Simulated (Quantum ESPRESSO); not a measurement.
# Collinear magnetic orders of CsNiCl3 with Quantum ESPRESSO, part 2 of 2

Wanted: the moments of CsNiCl3 and the energy of each order that was tried.

Quantum ESPRESSO 7.5; PBE with U = 6 eV on Ni d (ortho-atomic projectors); plane waves with GBRV 1.5 PBE potentials, no spin-orbit coupling.

So far, absolute magnetization (μB): step 2 (run 1 (ferro ++)) 4.13.

## Step 3: Start 2: antiferro +−

Contents of pw.in:

```
&CONTROL
  calculation = 'scf'
  prefix = 'pwscf'
  outdir = './tmp'
  pseudo_dir = './pseudo'
  disk_io = 'nowf'
/
&SYSTEM
  ibrav = 0
  celldm(1) = 8
  nat = 10
  ntyp = 4
  ecutwfc = 40
  ecutrho = 280
  nbnd = 62
  occupations = 'smearing'
  smearing = 'fd'
  degauss = 0.00367493
  nspin = 2
  starting_magnetization(1) = 0
  starting_magnetization(2) = 0.1111
  starting_magnetization(3) = -0.1111
  starting_magnetization(4) = 0
/
&ELECTRONS
  conv_thr = 2d-08
  electron_maxstep = 150
  mixing_beta = 0.3
/
ATOMIC_SPECIES
Cs    132.9055 cs_pbe_v1.uspp.F.UPF
Ni1    58.6934 ni_pbe_v1.4.uspp.F.UPF
Ni2    58.6934 ni_pbe_v1.4.uspp.F.UPF
Cl     35.4500 cl_pbe_v1.4.uspp.F.UPF
CELL_PARAMETERS alat
   1.6815019272686    0.0000000000000    0.0000000000000
  -0.8407509636343    1.4562233855177    0.0000000000000
   0.0000000000000    0.0000000000000    1.3956808509189
ATOMIC_POSITIONS crystal
Cs      0.3333333333    0.6666666667    0.7500000000
Cs      0.6666666667    0.3333333333    0.2500000000
Ni1     0.0000000000    0.0000000000    0.0000000000
Ni2     0.0000000000    0.0000000000    0.5000000000
Cl      0.1543200000    0.3086400000    0.2500000000
Cl      0.8456800000    0.1543200000    0.7500000000
Cl      0.6913600000    0.8456800000    0.2500000000
Cl      0.8456800000    0.6913600000    0.7500000000
Cl      0.1543200000    0.8456800000    0.2500000000
Cl      0.3086400000    0.1543200000    0.7500000000
K_POINTS automatic
4 4 4 0 0 0
HUBBARD {ortho-atomic}
U Ni1-3d 6.0000
U Ni2-3d 6.0000
```

Command:

```bash
$ OMP_NUM_THREADS=1 mpirun -n 4 pw.x -nk 4 -in pw.in > pw.out
```

The program printed:

```text
[banner, memory and clock lines left out]
Program PWSCF v.7.5 starts

     Message from routine setup:
     using ibrav=0 with symmetry is DISCOURAGED, use correct ibrav instead

     bravais-lattice index     =            0
     lattice parameter (alat)  =       8.0000  a.u.
     unit-cell volume          =    1749.7720 (a.u.)^3
     number of atoms/cell      =           10
     number of atomic types    =            4
     number of electrons       =        96.00
     number of Kohn-Sham states=           62
     kinetic-energy cutoff     =      40.0000  Ry
     charge density cutoff     =     280.0000  Ry
     scf convergence threshold =      2.0E-08
     mixing beta               =       0.3000
     number of iterations used =            8  plain     mixing
     Exchange-correlation=  SLA  PW   PBX  PBC
                           (   1   4   3   4   0   0   0)
     Hubbard projectors: ortho-atomic
     Hubbard parameters of DFT+U (Dudarev formulation) in eV:
     U(Ni1-3d) =  6.0000
     U(Ni2-3d) =  6.0000

     Internal variables: lda_plus_u =T, lda_plus_u_kind = 0

     Internal variables: orbital_resolved =F, hub_pot_fix =F, apply_U = F

     celldm(1)=   8.000000  celldm(2)=   0.000000  celldm(3)=   0.000000
     celldm(4)=   0.000000  celldm(5)=   0.000000  celldm(6)=   0.000000

     crystal axes: (cart. coord. in units of alat)
               a(1) = (   1.681502   0.000000   0.000000 )
               a(2) = (  -0.840751   1.456223   0.000000 )
               a(3) = (   0.000000   0.000000   1.395681 )

     reciprocal axes: (cart. coord. in units 2 pi/alat)
               b(1) = (  0.594706  0.343354 -0.000000 )
               b(2) = (  0.000000  0.686708  0.000000 )
               b(3) = (  0.000000 -0.000000  0.716496 )

     PseudoPot. # 1 for Cs read from file:
     cs_pbe_v1.uspp.F.UPF
     Pseudo is Ultrasoft + core correction, Zval =  9.0

     PseudoPot. # 2 for Ni read from file:
     ni_pbe_v1.4.uspp.F.UPF
     Pseudo is Ultrasoft + core correction, Zval = 18.0

     PseudoPot. # 3 for Ni read from file:
     ni_pbe_v1.4.uspp.F.UPF
     Pseudo is Ultrasoft + core correction, Zval = 18.0

     PseudoPot. # 4 for Cl read from file:
     cl_pbe_v1.4.uspp.F.UPF
     Pseudo is Ultrasoft + core correction, Zval =  7.0

     atomic species   valence    mass     pseudopotential
     Cs                9.00   132.90550     Cs( 1.00)
     Ni1              18.00    58.69340     Ni( 1.00)
     Ni2              18.00    58.69340     Ni( 1.00)
     Cl                7.00    35.45000     Cl( 1.00)

     Starting magnetic structure
     atomic species   magnetization
     Cs              0.000
     Ni1             0.111
     Ni2            -0.111
     Cl              0.000

     12 Sym. Ops., with inversion, found

   Cartesian axes

     site n.     atom                  positions (alat units)
         1        Cs     tau(   1) = (  -0.0000000   0.9708156   1.0467606  )
         2        Cs     tau(   2) = (   0.8407510   0.4854078   0.3489202  )
         3        Ni1    tau(   3) = (   0.0000000   0.0000000   0.0000000  )
         4        Ni2    tau(   4) = (   0.0000000   0.0000000   0.6978404  )
         5        Cl     tau(   5) = (   0.0000000   0.4494488   0.3489202  )
         6        Cl     tau(   6) = (   1.2922679   0.2247244   1.0467606  )
         7        Cl     tau(   7) = (   0.4515169   1.2314990   0.3489202  )
         8        Cl     tau(   8) = (   0.8407510   1.0067746   1.0467606  )
         9        Cl     tau(   9) = (  -0.4515169   1.2314990   0.3489202  )
        10        Cl     tau(  10) = (   0.3892341   0.2247244   1.0467606  )

     number of k points=    13  Fermi-Dirac smearing, width (Ry)=  0.0037
                       cart. coord. in units 2pi/alat
        k(    1) = (   0.0000000   0.0000000   0.0000000), wk =   0.0156250
        k(    2) = (   0.0000000   0.0000000   0.1791240), wk =   0.0312500
        k(    3) = (   0.0000000   0.0000000  -0.3582481), wk =   0.0156250
        k(    4) = (   0.0000000   0.1716770   0.0000000), wk =   0.0937500
        k(    5) = (   0.0000000   0.1716770   0.1791240), wk =   0.0937500
        [... 8 further k-points ...]

     Dense  grid:   138383 G-vectors     FFT dimensions: (  72,  72,  60)

     Smooth grid:    59757 G-vectors     FFT dimensions: (  60,  60,  45)

     Check: negative core charge=   -0.000003
     Generating pointlists ...
     new r_m :   0.3471 (alat units)  2.7770 (a.u.) for type    1
     new r_m :   0.2347 (alat units)  1.8777 (a.u.) for type    2
     new r_m :   0.2347 (alat units)  1.8777 (a.u.) for type    3
     new r_m :   0.2347 (alat units)  1.8777 (a.u.) for type    4

     Initial potential from superposition of free atoms

     starting charge      91.9212, renormalised to      96.0000

     negative rho (up, down):  4.664E-02 4.664E-02

     STARTING HUBBARD OCCUPATIONS:

     =================== HUBBARD OCCUPATIONS ===================
     ------------------------ ATOM    3 ------------------------
     Tr[ns(  3)] (up, down, total) =   5.00000  3.00000  8.00000
     Atomic magnetic moment for atom   3 =   2.00000
     [... lines left out ...]
     ------------------------ ATOM    4 ------------------------
     Tr[ns(  4)] (up, down, total) =   3.00000  5.00000  8.00000
     Atomic magnetic moment for atom   4 =  -2.00000
     [... lines left out ...]
     Number of occupied Hubbard levels =   16.0000

     Atomic wfc used for Hubbard projectors are orthogonalized

     Starting wfcs are   76 randomized atomic wfcs

     Self-consistent Calculation

     iteration #  1     ecut=    40.00 Ry     beta= 0.30
     Davidson diagonalization with overlap
     ethr =  1.00E-02,  avg # of iterations =  4.7

     =================== HUBBARD OCCUPATIONS ===================
     ------------------------ ATOM    3 ------------------------
     Tr[ns(  3)] (up, down, total) =   4.78444  2.77107  7.55551
     Atomic magnetic moment for atom   3 =   2.01337
     [... lines left out ...]
     ------------------------ ATOM    4 ------------------------
     Tr[ns(  4)] (up, down, total) =   2.77069  4.78466  7.55535
     Atomic magnetic moment for atom   4 =  -2.01397
     [... lines left out ...]
     Number of occupied Hubbard levels =   15.1109

     negative rho (up, down):  4.572E-02 4.572E-02

     total energy              =   -1011.50042454 Ry
     estimated scf accuracy    <       7.94511710 Ry

     total magnetization       =    -0.00 Bohr mag/cell
     absolute magnetization    =     4.63 Bohr mag/cell

     iteration #  2     ecut=    40.00 Ry     beta= 0.30
     Davidson diagonalization with overlap
     ethr =  8.28E-03,  avg # of iterations =  3.0

     negative rho (up, down):  4.484E-02 4.484E-02

     total energy              =   -1012.81904091 Ry
     estimated scf accuracy    <       1.65056201 Ry

     total magnetization       =    -0.00 Bohr mag/cell
     absolute magnetization    =     3.40 Bohr mag/cell

     [... further iterations left out ...]

     iteration # 15     ecut=    40.00 Ry     beta= 0.30
     Davidson diagonalization with overlap
     ethr =  6.33E-11,  avg # of iterations =  2.1

     negative rho (up, down):  4.296E-02 4.296E-02

     total energy              =   -1013.13150905 Ry
     estimated scf accuracy    <       0.00000003 Ry

     total magnetization       =     0.00 Bohr mag/cell
     absolute magnetization    =     3.90 Bohr mag/cell

     iteration # 16     ecut=    40.00 Ry     beta= 0.30
     Davidson diagonalization with overlap
     ethr =  3.16E-11,  avg # of iterations =  2.0

     negative rho (up, down):  4.296E-02 4.296E-02

     Magnetic moment per site  (integrated on atomic sphere of radius R)
     atom   1 (R=0.347)  charge=  7.4055  magn= -0.0000
     atom   2 (R=0.347)  charge=  7.4055  magn= -0.0000
     atom   3 (R=0.235)  charge= 16.1969  magn=  1.6830
     atom   4 (R=0.235)  charge= 16.1969  magn= -1.6830
     atom   5 (R=0.235)  charge=  5.2881  magn= -0.0000
     atom   6 (R=0.235)  charge=  5.2881  magn= -0.0000
     atom   7 (R=0.235)  charge=  5.2881  magn= -0.0000
     atom   8 (R=0.235)  charge=  5.2881  magn= -0.0000
     atom   9 (R=0.235)  charge=  5.2881  magn= -0.0000
     atom  10 (R=0.235)  charge=  5.2881  magn= -0.0000

     End of self-consistent calculation

     =================== HUBBARD OCCUPATIONS ===================
     ------------------------ ATOM    3 ------------------------
     Tr[ns(  3)] (up, down, total) =   4.97502  3.29821  8.27323
     Atomic magnetic moment for atom   3 =   1.67681
     [... lines left out ...]
     ------------------------ ATOM    4 ------------------------
     Tr[ns(  4)] (up, down, total) =   3.29821  4.97502  8.27323
     Atomic magnetic moment for atom   4 =  -1.67681
     [... lines left out ...]
     Number of occupied Hubbard levels =   16.5465

     [... lines left out ...]
     the Fermi energy is     5.5182 ev

!    total energy              =   -1013.13150954 Ry
     estimated scf accuracy    <          3.3E-09 Ry
     smearing contrib. (-TS)   =      -0.00000000 Ry
     internal energy E=F+TS    =   -1013.13150954 Ry

     The total energy is F=E-TS. E is the sum of the following terms:
     one-electron contribution =    -901.70006544 Ry
     hartree contribution      =     484.76320896 Ry
     xc contribution           =    -188.57171338 Ry
     ewald contribution        =    -407.76708713 Ry
     Hubbard energy            =       0.14414746 Ry

     total magnetization       =     0.00 Bohr mag/cell
     absolute magnetization    =     3.90 Bohr mag/cell

     convergence has been achieved in  16 iterations
```

Elapsed: 85 s, on 4 MPI ranks of Intel Xeon 6975P-C (Granite Rapids), shared host; peak memory 1.3 GiB.

Spin moment in the atom's sphere by atom:

| atom | spin moment in the atom's sphere (μB) |
| --- | --- |
| Cs1 | 0.00 |
| Cs2 | 0.00 |
| Ni3 | 1.68 |
| Ni4 | -1.68 |
| Cl5 | 0.00 |
| Cl6 | 0.00 |
| Cl7 | 0.00 |
| Cl8 | 0.00 |
| Cl9 | 0.00 |
| Cl10 | 0.00 |

This step gave:

* smearing term TS: 8.55e-14 eV
* magnetization: 0 μB
* absolute magnetization: 3.902 μB
* final state: antiferromagnetic

Spin density in the ab plane at fractional z = 0.250, with atoms of Cs and Cl within 0.2 Å of it.

Ten even steps from '_' (-5.92 × 1e-7 e/Å³) to '@' (0.98 × 1e-7 e/Å³), each cell a mean:
```
%%%%##++%%%%%%%%%%%%%%%%%%%%%%%%++##%%%%
%%##++%%@@%%%%%%%%%%%%%%%%@@%%%%==%%%%%%
++**%%%%@@%%%%%%%%%%%%%%%%@@%%%%==##%%%%
##%%@@%%%%%%%%%%%%%%%%%%%%@@%%%%##%%%%%%
%%%%@@%%%%%%%%%%%%%%%%%%%%@@%%%%%%%%%%%%
%%%%%%%%%%%%%%%%%%%%%%%%%%%%%%%%%%%%%%%%
%%%%%%%%%%%%%%%%%%%%%%%%%%%%%%%%%%%%%%%%
%%%%%%%%%%%%%%%%%%%%%%%%%%%%%%%%%%%%%%%%
%%%%%%%%%%%%%%%%%%%%%%%%%%%%%%%%%%%%%%%%
%%%%%%%%%%%%%%%%%%%%%%%%%%%%%%%%%%%%%%%%
%%%%%%%%%%%%%%%%%%%%%%%%%%%%@@%%%%%%%%%%
%%%%%%%%%%%%%%%%%%%%%%%%%%****%%%%%%%%%%
%%%%@@%%@@%%%%%%%%%%%%@@**__**%%%%%%%%%%
%%%%%%%%%%%%%%%%%%%%%%@@##**@@%%%%%%%%%%
%%######%%%%%%%%%%%%%%%%%%%%%%%%%%%%%%%%
++**++++##%%%%%%%%%%%%%%%%%%%%%%%%%%%%%%
%%%%%%%%%%%%%%%%%%%%%%%%%%%%%%%%%%%%%%%%
%%%%%%%%%%%%%%%%%%%%%%%%%%%%%%%%%%%%%%%%
%%%%%%####%%%%%%%%%%%%%%%%%%%%%%####%%%%
```
Columns run along a (7.1 Å), rows up along b (7.1 Å). Atoms in or near the plane, at fractional coordinates: Cs at (0.67, 0.33), Cl at (0.15, 0.31), Cl at (0.69, 0.85), Cl at (0.15, 0.85).

Valence density in the ab plane at fractional z = 0.250, with atoms of Cs and Cl within 0.2 Å of it. It is the smooth field of the valence electrons, not physical close to the nuclei.

Values in e/Å³, 10 rows by 16 columns, each cell a mean:
```
0.2 0.7 1.2 1.5 1.2 0.4 0.1 0.0 0.1 0.3 0.9 1.3 1.5 0.9 0.3 0.2
0.7 1.5 0.5 1.3 0.9 0.2 0.0 0.1 0.3 1.1 1.3 0.6 1.5 0.6 0.2 0.2
0.8 1.3 1.2 0.6 0.2 0.0 0.0 0.1 0.4 1.0 1.3 1.0 0.4 0.1 0.1 0.2
0.2 0.2 0.1 0.1 0.0 0.0 0.0 0.1 0.1 0.2 0.2 0.1 0.1 0.1 0.1 0.1
0.0 0.0 0.1 0.1 0.1 0.1 0.0 0.0 0.0 0.1 0.1 0.3 0.4 0.2 0.1 0.1
0.1 0.3 0.7 1.1 0.8 0.3 0.1 0.0 0.1 0.5 0.8 0.9 1.0 0.7 0.2 0.1
0.5 1.3 0.8 1.4 1.2 0.3 0.1 0.1 0.6 0.9 0.8 0.7 1.0 0.5 0.1 0.1
0.9 1.6 1.3 1.1 0.4 0.1 0.1 0.2 0.8 1.0 0.8 0.8 0.4 0.1 0.1 0.2
0.4 0.5 0.4 0.2 0.1 0.0 0.1 0.1 0.3 0.4 0.3 0.1 0.1 0.1 0.1 0.2
0.2 0.2 0.2 0.3 0.3 0.2 0.1 0.0 0.0 0.1 0.1 0.2 0.3 0.3 0.2 0.2
```
Columns run along a (7.1 Å), rows up along b (7.1 Å). Atoms in or near the plane, at fractional coordinates: Cs at (0.67, 0.33), Cl at (0.15, 0.31), Cl at (0.69, 0.85), Cl at (0.15, 0.85).

## Step 4: Run 3 (no spin polarisation)

Edit pw.in of step 3 so:

```diff
@@ -11,3 +11,3 @@
   nat = 10
-  ntyp = 4
+  ntyp = 3
   ecutwfc = 40
@@ -18,7 +18,2 @@
   degauss = 0.00367493
-  nspin = 2
-  starting_magnetization(1) = 0
-  starting_magnetization(2) = 0.1111
-  starting_magnetization(3) = -0.1111
-  starting_magnetization(4) = 0
 /
@@ -31,4 +26,3 @@
 Cs    132.9055 cs_pbe_v1.uspp.F.UPF
-Ni1    58.6934 ni_pbe_v1.4.uspp.F.UPF
-Ni2    58.6934 ni_pbe_v1.4.uspp.F.UPF
+Ni     58.6934 ni_pbe_v1.4.uspp.F.UPF
 Cl     35.4500 cl_pbe_v1.4.uspp.F.UPF
@@ -41,4 +35,4 @@
 Cs      0.6666666667    0.3333333333    0.2500000000
-Ni1     0.0000000000    0.0000000000    0.0000000000
-Ni2     0.0000000000    0.0000000000    0.5000000000
+Ni      0.0000000000    0.0000000000    0.0000000000
+Ni      0.0000000000    0.0000000000    0.5000000000
 Cl      0.1543200000    0.3086400000    0.2500000000
@@ -52,3 +46,2 @@
 HUBBARD {ortho-atomic}
-U Ni1-3d 6.0000
-U Ni2-3d 6.0000
+U Ni-3d 6.0000
```

The program printed:

```text
     [... lines left out ...]
Program PWSCF v.7.5 starts
     [... lines left out ...]
     number of atoms/cell      =           10
     [... lines left out ...]
     number of electrons       =        96.00
     number of Kohn-Sham states=           62
     kinetic-energy cutoff     =      40.0000  Ry
     charge density cutoff     =     280.0000  Ry
     scf convergence threshold =      2.0E-08
     [... lines left out ...]
     24 Sym. Ops., with inversion, found (12 have fractional translation)
     [... lines left out ...]
     number of k points=    12  Fermi-Dirac smearing, width (Ry)=  0.0037
     [... lines left out ...]
     iteration # 14     ecut=    40.00 Ry     beta= 0.30
     [... lines left out ...]
     Tr[ns(  3)] =   8.62946
     [... lines left out ...]
     Tr[ns(  4)] =   8.62946
     [... lines left out ...]
     the Fermi energy is     5.2001 ev
!    total energy              =   -1012.79806808 Ry
     estimated scf accuracy    <          1.0E-09 Ry
     smearing contrib. (-TS)   =      -0.00842141 Ry
     [... lines left out ...]
     convergence has been achieved in  14 iterations
```

Wall time 39 s (4 MPI ranks); peak memory 1 GiB.

This step gave:

```
smearing term TS : 0.1146 eV
final state      : non-magnetic (no spin polarisation)
```

## Step 5: Energies of the orders

An order is kept where moments of 0.15 μB or more survive with the typed signs; meshes match where a doubled cell samples the same k points as the first cell.

Orders:

| start | final state | typed order kept | energy over the lowest (meV a seeded atom) | largest site moment (μB) | net moment (μB a cell of the first run) | mesh matched | CPU time (s) |
| --- | --- | --- | --- | --- | --- | --- | --- |
| ferro ++ | ferromagnetic | yes | 4.406 | 1.683 | 4 | yes | 336.5 |
| antiferro +- | antiferromagnetic | yes | 0 | 1.683 | 0 | yes | 338.6 |
| no spin polarisation | non-magnetic | - | 2268 | 0 | 0 | yes | 153.6 |

## Step 6: Occupations of the corrected shells in the lowest state

Occupations of the Hubbard shells:

| block | type | shell | spin | electrons | occupation numbers |
| --- | --- | --- | --- | --- | --- |
| 3 | Ni1 | 3d | up | 4.975 | 0.993 0.995 0.995 0.996 0.996 |
| 3 | Ni1 | 3d | down | 3.298 | 0.163 0.163 0.988 0.992 0.992 |
| 4 | Ni2 | 3d | up | 3.298 | 0.163 0.163 0.988 0.992 0.992 |
| 4 | Ni2 | 3d | down | 4.975 | 0.993 0.995 0.995 0.996 0.996 |

## Step 7: Results

| Item | Value |
| --- | --- |
| lowest state found | antiferromagnetic (from antiferro +-) |
| largest site moment | 1.68 μB |
| next state with moments | ferromagnetic, 4.41 meV a seeded atom higher |
| state without moments (under the same U) | 2268 meV a seeded atom higher |

**Reading.** Under a U the spinless run pays the Hubbard penalty of a partly filled shell, so its energy overstates what forming the moments gains. This is the lowest of 3 collinear or spinless starts, no proof of the ground state. In another run degenerate orbitals of a corrected shell are partly filled, so under the U its energy may be too high.

[Logs and program files are shortened in this print: banners, set-up blocks, solver, clock and traceback lines can be left out without a mark of their own.]

[Logs are printed without paths, hosts, clocks, repeated set-up lines and the standing remarks that a program may print on its own settings, such as how far it seeks lower states.]

[Hosts, paths, dates, database ids (printed as entryN), source tags and the programs' standing remarks are cut or masked in the printed files.]

[Where a cell is said to come from a database of computed structures, the database is the Materials Project.]
